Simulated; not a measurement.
# Cu_Zr in ZrO2 (P2_1/c), charge +1, part 2 of 2

Aim: the structure, spin and electronic states of Cu_Zr in ZrO2 (P2_1/c) with charge +1. The model is a cell of 96 host atoms with 1 Zr taken out and 1 Cu put in.

Plane-wave PAW DFT, r2SCAN and PBEsol; relaxation and single points of a defect supercell at fixed charge in a uniform background.

So far: The structure; Geometry, r2SCAN.

## 2. Geometry, r2SCAN (continued)

Level of this step: plane-wave PAW DFT, r2SCAN; relaxation of all atoms of a defect supercell at fixed charge in a uniform background; PAW set soft_1.

Relaxation path:

| step | energy less that of the first step (eV) | largest force component (eV/Å) |
| --- | --- | --- |
| 1 | 0.0000 | 2.2583 |
| 2 | -1.6509 | 1.3408 |
| 3 | -2.7304 | 0.6292 |
| 4 | -2.9080 | 0.4393 |
| 5 | -2.9708 | 0.3812 |
| 6 | -2.9757 | 0.3725 |
| 7 | -2.9993 | 0.0902 |
| 8 | -3.0000 | 0.0751 |
| 9 | -3.0024 | 0.0255 |
| 10 | -3.0027 | 0.0114 |

The atoms that moved most (Å, from the sites as typed, ahead of the random displacement, the mean shift of all atoms taken out):

| atom | dx | dy | dz | length |
| --- | --- | --- | --- | --- |
| O93 | 0.168 | 0.204 | 0.222 | 0.345 |
| Cu88 | -0.106 | -0.110 | -0.272 | 0.312 |
| O68 | -0.014 | 0.204 | -0.090 | 0.223 |
| O91 | -0.143 | -0.105 | 0.124 | 0.216 |
| O90 | 0.131 | -0.145 | -0.065 | 0.206 |
| O78 | -0.061 | -0.100 | 0.122 | 0.169 |
| O58 | -0.122 | 0.038 | 0.028 | 0.131 |
| O47 | 0.072 | -0.035 | -0.098 | 0.127 |

The largest force component ends at 0.0114 eV/Å, within the tolerance of 0.02 eV/Å. The energy fell by 3.00 eV, counted from the randomly displaced start.

Neighbours of Cu88 at the end:

| atom | distance (Å) |
| --- | --- |
| O24 | 1.865 |
| O77 | 1.887 |
| O90 | 1.987 |
| O91 | 1.999 |
| O58 | 2.005 |
| O68 | 2.117 |
| O93 | 2.902 |
| Zr1 | 3.147 |

## 3. Single point

The relaxed structure is kept and the sampling changed to a 2×2×2 shifted mesh. This run also reports how far each state near the gap is spread.

The sampling is now a 2×2×2 shifted mesh.

Contents of qp1.point/input.yaml:

```yaml
crystal:
  checkpoint: "../qp1.relax.run"
  host: checkpoint
total_charge: 1
basis:
  ecutwfc: 500
  xc_grid: 2
hamiltonian:
  xc: r2scan
  pseudopotentials: { kind: paw, paw: { folder: soft_1 } }
kpoints:
  mp_grid: { grid: [2, 2, 2], shift: [0.5, 0.5, 0.5] }
scf:
  occupations: { method: fermi_dirac, width: 0.01 }
  max_iter: 60
output:
  forces: true
  eigenvalues: true
  charged_corrections:
    epsilon: [[5.41, 0.0, 0.17], [0.0, 5.46, 0.0], [0.17, 0.0, 5.06]]
    static_epsilon: [[24.57, 0.0, 1.56], [0.0, 22.75, 0.0], [1.56, 0.0, 17.9]]
    defect_position: [0.638072, 0.521056, 0.60488]
  eigenstates: { localisation: true }
  populations: true
checkpoint:
  read: "../qp1.relax.run"
  write: "../qp1.point.run"
  compress: false
  write_wavefunctions: false
  write_every: 100000
```

Run with:

```console
> dft run input.yaml --threads 5 --pin off --max-ram 37683MiB --backend cuda --events-out ev --progress --plain --runs-dir out
```

Numbers of over 12 decimals in the logs are rounded to 6 here.

Output:

```text
[...]
crystal.checkpoint: the structure is that of <dir>, a `relax` run, at its step 10: its result, under r2scan at a charge of 1 e; 96 atoms read, 0 with a starting moment; crystal.structure_sha256 for this input is
[...]
GPU FFT provider: cuFFT
GPU libraries: cuBLAS 13.8.2, cuFFT 12.4.0, cuSOLVER 12.3.4
Crystal: 96 atoms, lattice volume = 1132.759 Å³
Basis set: ecut = 500 eV, 28759 PW (Γ), exchange–correlation on 160×160×160 points (8 copies of the dense FFT grid, shifted against one another)
Bands: 483, of which v1, the nominal top of the filled ones, is band 387 counted from 1 (386 counted from 0)
Symmetry: 1 space group operations
[...]
k-points: 4 of 8 (time reversal used)
[...]
Stability of the state it starts from, as read at its close in the unpolarized treatment: not read negative (Ritz values of 1 − χ₀K, real part plus size of imaginary part, from 1.0 to 1.2, by its mixing steps under no symmetry)
[...]
GPU buffer pool allocated for 512000 grid points (all kernels)
[...]
SCF iter   8: F=-173258.038275 eV  HF=-173258.038275 eV  |F-HF|=2.70e-8  |Δ(HF+E_count)|=   1.81e-8  Δρ=2.67e-6  dr2=6.80e-8  dr2_τ=7.66e-9  ethr=1.29e-11  ⟨swp⟩=2.8  Hψ=6451  notcnv=0
SCF 1 converged in 8 iterations: F = -173258.038275 eV  dr2 = 6.80e-8
[...]
SCF converged after 8 iterations
Free energy (F): -173258.038275 eV
[...]
Internal energy: -173258.038263 eV  (E = F + TS)
E sigma→0 (E₀):  -173258.038269 eV
Entropy (-TS):   -0.000012 eV (-0.000 meV/atom)
Fermi energy:    9.930086 eV
[...]
--- Forces (eV/Å), atoms counted from 1 ---
  atom   1  Zr    -0.00786371     0.00191031     0.00327577
  atom   2  Zr     0.00016960    -0.01448279     0.00594742
  [... 21 atoms left out ...]
  atom  24  O      0.00019174     0.00167853     0.01012719
  [... 33 atoms left out ...]
  atom  58  O      0.00694376     0.01437915    -0.01459939
  [... 3 atoms left out ...]
  atom  62  Zr     0.00276961     0.00414321    -0.01593384
  [... 5 atoms left out ...]
  atom  68  O     -0.00961186     0.00671521     0.00283465
  [... 8 atoms left out ...]
  atom  77  O     -0.00050498     0.00547226    -0.00670909
  [... 9 atoms left out ...]
  atom  87  Zr     0.01313330     0.00528406    -0.00562101
  atom  88  Cu    -0.00800729    -0.00787600     0.01648949
  [... 1 atom left out ...]
  atom  90  O      0.01375269    -0.00329701    -0.02054738
  atom  91  O      0.00744770     0.00036028     0.00345871
  [... 1 atom left out ...]
  atom  93  O     -0.00566021    -0.00389135     0.01184341
  [... 3 atoms left out ...]
  max |Σ_I F_I| component: 1.23e-3 eV/Å
[...]
F Makov-Payne    = n/a  (the rows are of the electrons' constant alone; dft place-levels tells what screens the charge)
[...]
--- Band table (eV) ---
[...]
[... further k-points left out ...]
--- Löwdin populations: 96 sites ---
  site symbol       q [e]
     0     Zr     10.4492
     1     Zr     10.4389
  [... 21 atoms left out ...]
    23      O      6.6730
  [... 33 atoms left out ...]
    57      O      6.7176
  [... 3 atoms left out ...]
    61     Zr     10.4371
  [... 5 atoms left out ...]
    67      O      6.7283
  [... 8 atoms left out ...]
    76      O      6.6303
  [... 9 atoms left out ...]
    86     Zr     10.4442
    87     Cu     17.4709
  [... 1 atom left out ...]
    89      O      6.6951
    90      O      6.7311
  [... 1 atom left out ...]
    92      O      6.6922
  [... 3 atoms left out ...]
  spilling = 0.004186 (of n_electrons = 774.000000)
```

Run time: 12 s. Hardware: 1 × NVIDIA H100 80GB HBM3 with 5 threads of AMD EPYC 7R13 (Zen 3), shared host; peak memory 3.2 GiB; 41 s of CPU time.

In the SCF lines HF is the Harris–Foulkes energy and dr2 the Hartree energy of the density residual, in eV; the loop may stop once dr2 is under the threshold and the program's other checks hold. Hψ counts applications of the Hamiltonian.

Under r2SCAN at a 2×2×2 shifted mesh the largest force component on this structure is 0.02 eV/Å.

From eigenstates.tsv, first k-point; energies on the run's zero. The participation number counts the atoms that a state is spread over, of 96; bands count from 0.

| spin | band | energy (eV) | occupation | participation | largest share on | share |
| --- | --- | --- | --- | --- | --- | --- |
| both | 381 | 9.487 | 2.00 | 41.0 | O90 | 0.07 |
| both | 382 | 9.518 | 2.00 | 45.1 | O90 | 0.08 |
| both | 383 | 9.564 | 2.00 | 39.0 | O18 | 0.07 |
| both | 384 | 9.678 | 2.00 | 15.6 | O93 | 0.21 |
| both | 385 | 9.736 | 2.00 | 21.6 | O90 | 0.14 |
| both | 386 | 9.823 | 2.00 | 21.3 | O95 | 0.11 |
| both | 387 | 10.038 | 0.00 | 7.3 | Cu88 | 0.27 |
| both | 388 | 10.207 | 0.00 | 6.4 | Cu88 | 0.30 |
| both | 389 | 14.156 | 0.00 | 56.9 | Zr49 | 0.04 |
| both | 390 | 14.273 | 0.00 | 57.1 | Zr14 | 0.04 |
| both | 391 | 14.358 | 0.00 | 59.9 | Zr51 | 0.03 |

Under r2SCAN at the first k-point of a 2×2×2 shifted mesh, the highest filled state is spread over 21 of 96 atoms, and the lowest empty one, 0.21 eV above it, is spread over 7 of 96 atoms.

Löwdin populations of the atoms near the centre, and their excess over far atoms of the same element, which can also hold differences between inequivalent host sites (the log counts sites from 0):

| atom | distance from the centre (Å) | electrons | excess |
| --- | --- | --- | --- |
| Cu88 | 0.31 | 17.471 | - |
| O90 | 1.85 | 6.695 | -0.027 |
| O68 | 1.95 | 6.728 | 0.006 |
| O91 | 1.96 | 6.731 | 0.009 |
| O24 | 2.04 | 6.673 | -0.049 |
| O77 | 2.13 | 6.630 | -0.092 |
| O58 | 2.17 | 6.718 | -0.004 |
| O93 | 2.60 | 6.692 | -0.030 |

## 4. Levels and charges at this geometry, PBEsol

PBEsol on the same structure is run to see how far the result rests on the functional, though not on the errors that semilocal functionals share; the sampling changes too, to one point at (¼, ¼, ¼), so differences hold both changes. This run also reports how far each state near the gap is spread.

The sampling is now one point at (¼, ¼, ¼).

Contents of qp1.pbesol/input.yaml:

```yaml
crystal:
  checkpoint: "../qp1.relax.run"
  host: checkpoint
total_charge: 1
basis:
  ecutwfc: 420
  xc_grid: 2
hamiltonian:
  xc: pbesol
  pseudopotentials: { kind: paw, paw: { folder: soft_1 }, xc_functional: pbe }
kpoints:
  mp_grid: { grid: [1, 1, 1], shift: [0.25, 0.25, 0.25] }
scf:
  occupations: { method: fermi_dirac, width: 0.01 }
  max_iter: 60
output:
  forces: true
  eigenvalues: true
  charged_corrections:
    epsilon: [[5.41, 0.0, 0.17], [0.0, 5.46, 0.0], [0.17, 0.0, 5.06]]
    static_epsilon: [[24.57, 0.0, 1.56], [0.0, 22.75, 0.0], [1.56, 0.0, 17.9]]
    defect_position: [0.638072, 0.521056, 0.60488]
  eigenstates: { localisation: true }
  populations: true
checkpoint:
  write: "../qp1.pbesol.run"
  compress: false
  write_wavefunctions: false
  write_every: 100000
```

Output:

```text
[...]
GPU FFT provider: cuFFT
GPU libraries: cuBLAS 13.8.2, cuFFT 12.4.0, cuSOLVER 12.3.4
Crystal: 96 atoms, lattice volume = 1132.759 Å³
Basis set: ecut = 420 eV, 22157 PW (Γ), exchange–correlation on 144×144×144 points (8 copies of the dense FFT grid, shifted against one another)
Bands: 483, of which v1, the nominal top of the filled ones, is band 387 counted from 1 (386 counted from 0)
Symmetry: 1 space group operations
[...]
k-points: 1
[...]
GPU buffer pool allocated for 373248 grid points (all kernels)
GPU transforms: local potential and band sums: pruned to the plane-wave sphere, on 72×72×72
[...]
SCF iter   1: F=—  HF=-170655.036844 eV  |F-HF|=—  |Δ(HF+E_count)|=         —  Δρ=9.02e-2  dr2=1.01e2  ethr=3.10e-3  ⟨swp⟩=6.0  Hψ=1573  notcnv=0  defer=71
[...]
[... 9 atoms left out ...]
  atom  87  Zr     0.03559575    -0.05673519    -0.10329301
  atom  88  Cu     0.06960511    -0.02009237     0.06150650
  [... 1 atom left out ...]
  atom  90  O     -0.14714446     0.19613800     0.15577744
  atom  91  O      0.06441490     0.06880653    -0.06622624
  [... 1 atom left out ...]
  atom  93  O      0.01794540     0.01498425     0.04021248
  [... 3 atoms left out ...]
  max |Σ_I F_I| component: 4.58e-5 eV/Å
[...]
--- Band table (eV) ---
[...]
--- Löwdin populations: 96 sites ---
  site symbol       q [e]
     0     Zr     10.5761
     1     Zr     10.5650
  [... 21 atoms left out ...]
    23      O      6.6250
  [... 33 atoms left out ...]
    57      O      6.6614
  [... 3 atoms left out ...]
    61     Zr     10.5643
  [... 5 atoms left out ...]
    67      O      6.6734
  [... 8 atoms left out ...]
    76      O      6.5857
  [... 9 atoms left out ...]
    86     Zr     10.5704
    87     Cu     17.5465
  [... 1 atom left out ...]
    89      O      6.6479
    90      O      6.6749
  [... 1 atom left out ...]
    92      O      6.6284
  [... 3 atoms left out ...]
  spilling = 0.004201 (of n_electrons = 774.000000)
[key lines of the parts left out:]
SCF converged after 11 iterations
Free energy (F): -170643.909120 eV
Fermi energy:    10.088225 eV
```

The job ended after 4.9 s (1 × NVIDIA H100 80GB HBM3 with 5 threads; peak memory 1.5 GiB).

Under PBEsol at one point at (¼, ¼, ¼) the largest force component on this structure is 0.24 eV/Å, so it isn't at rest in these settings.

Under PBEsol at one point at (¼, ¼, ¼), the highest filled state is spread over 25 of 96 atoms, and the lowest empty one, 0.15 eV above it, is spread over 8 of 96 atoms.

From the caveats of place-levels on the r2SCAN run of this state at a 2×2×2 shifted mesh, each cut to its opening words:

- charge +1: the far atoms show a dipole or second moment of the defect's charge, for which the correction takes or leaves out 0.111 eV: further moments aren't read, and [...]
- charge +1: its displacements don't fall off away from the defect: farther atoms stand 0.031 Å off the host's places

## 5. Results

```json
{
 "charge": "+1",
 "total moment": "none, the run has no spin polarisation",
 "energy over the lowest state of this charge, uncorrected": "0.14 eV",
 "energy gained in the first finished relaxation of this state as set up": "3.00 eV, from the randomly displaced start",
 "largest displacement from the ideal sites (r2SCAN)": "0.35 Å",
 "neighbours of Cu88 (r2SCAN)": "O 1.87, O 1.89, O 1.99, O 2.00, O 2.00, O 2.12 Å",
 "move of Cu88 off its site": "0.31 Å",
 "highest filled state at the first k-point (r2SCAN, 2×2×2 shifted mesh)": "spread over 21 of 96 atoms",
 "lowest empty state at the first k-point (r2SCAN, 2×2×2 shifted mesh)": "0.21 eV above it, spread over 7 of 96 atoms",
 "highest filled state at the first k-point (PBEsol, one point at (¼, ¼, ¼))": "spread over 25 of 96 atoms",
 "lowest empty state at the first k-point (PBEsol, one point at (¼, ¼, ¼))": "0.15 eV above it, spread over 8 of 96 atoms"
}
```

In words: At charge +1 the cell relaxes by 3.00 eV from its start (a figure that depends in part on that start) in its first finished relaxation; after the last one (r2SCAN) atoms stand up to 0.35 Å from the ideal sites; at the first k-point (r2SCAN, 2×2×2 shifted mesh) the highest filled state is spread over 21 of 96 atoms and the lowest empty one lies 0.21 eV above it. place-levels (r2SCAN) holds charge +1 at 2 μB (lowest), 4 μB (0.08 eV over the lowest) and 0 μB (0.14 eV over the lowest), and puts (+1/0) at 0.00 eV above the valence top, with a gap of 4.16 eV. Another run of this charge, with another spin or start, lies 0.14 eV lower under r2SCAN at a 2×2×2 shifted mesh, a margin that sampling or further relaxation can turn. The energy fell by 3.003 eV from the randomly displaced start; against the sites as typed, O93 ends farthest off, by 0.35 Å, once the mean shift is taken out. Limits (r2SCAN results): r2SCAN makes the gap too small and tends to spread out bound carriers.

[Logs are printed without paths, hosts, clocks, repeated set-up lines and the standing remarks that a program may print on its own settings, such as how far it seeks lower states.]

[Hosts, paths, dates, database ids (printed as entryN), source tags and the programs' standing remarks are cut or masked in the printed files.]

[A defect's name tells the site on which it was built; relaxed atoms can leave that site.]

[For some hosts the program warned that the k-mesh of the response run may be too coarse for force constants and the static dielectric constant; such warnings are not shown here.]
